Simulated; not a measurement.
## TiO2 (Anatase, I4_1/amd): optical mode 9 B2u against strain, fitted and tested on a withheld row

System: TiO2 (Anatase, I4_1/amd), 4 O and 2 Ti in the cell. From the study “TiO2 (Anatase, I4_1/amd): modes against biaxial strain in the (001) plane, that of a and b”.

Method: DFT LDA, scalar-relativistic, plane waves, PAW; PAW set soft_1. Settings shared by all rows: cutoff 420 eV. These are harmonic frequencies at zero temperature: anharmonic shifts, linewidths and thermal expansion are left out. The PAW files were made for PBE; the program adapts parts of them to the functional of the run, but their partial waves stay those of PBE, an approximation that was not tested in this session. Only the zone centre was solved, so an instability at another wavevector cannot show here.

Without the LO-TO term; optical modes are counted from below at rest and tracked from member to member by their patterns, and modes that stay within 0.3 cm⁻¹ of each other stand once; labels, where given, are those at rest; the edges not held and the atoms are relaxed in each cell.

Results; the value marked ? is withheld:

| strain (%) | optical mode 9 B2u (cm⁻¹) |
| --- | --- |
| -4 | 537.53 |
| -3 | 539.86 |
| -2 | 542.89 |
| -1 | 546.76 |
| 0 | 551.53 |
| 1 | 557.24 |
| 2 | 563.88 |
| 3 | ? |
| 4 | 579.07 |

What optical mode 9 B2u should the row at strain = 3 % hold? Fit a suitable law to the other rows.

**Law.** A mode that keeps its pattern shifts smoothly with strain, linearly at first; a cubic holds the slope and its change. In symbols, ω = c0 + c1 x + c2 x² + c3 x³, x in %, with optical mode 9 B2u in cm⁻¹.

**Fit.** Least squares on 8 rows gives c0 = 551.62, c1 = 5.241, c2 = 0.42026 and c3 = -0.0032602.

| strain (%) | computed | fit | computed − fit |
| --- | --- | --- | --- |
| -4 | 537.53 | 537.589 | -0.059 |
| -3 | 539.86 | 539.767 | 0.093 |
| -2 | 542.89 | 542.845 | 0.045 |
| -1 | 546.76 | 546.803 | -0.043 |
| 0 | 551.53 | 551.620 | -0.090 |
| 1 | 557.24 | 557.278 | -0.038 |
| 2 | 563.88 | 563.757 | 0.123 |
| 4 | 579.07 | 579.100 | -0.030 |

At zero strain the mode shifts by 5.24 cm⁻¹, or 0.95 %, for each percent of strain.

**Prediction.** At strain = 3 % the law predicts 571.037 cm⁻¹. The computed value is 571.24 cm⁻¹, 0.203 above the prediction (under 0.1 % of it). The row lies between fitted rows, so this is an interpolation. The miss is 2.8 times the rms residual of the fit, 0.072.

Wall times in the study that this comes from, which may hold more runs than are used here (LDA, TiO2, 6 atoms, cutoff 420 eV), all on 8 threads of Intel Xeon 6975P-C (Granite Rapids), shared host:

| run | k-mesh | runs | wall time |
| --- | --- | --- | --- |
| cell relaxation | 10×10×10 | 1 | 10 s |
| cell relaxation | 12×12×12 | 9 | 3.9 to 15 s each |
| DFPT phonons | 12×12×12 | 9 | 2.4 to 3.4 min each |

[Hosts, paths, dates, database ids (printed as entryN), source tags and the programs' standing remarks are cut or masked in the printed files.]
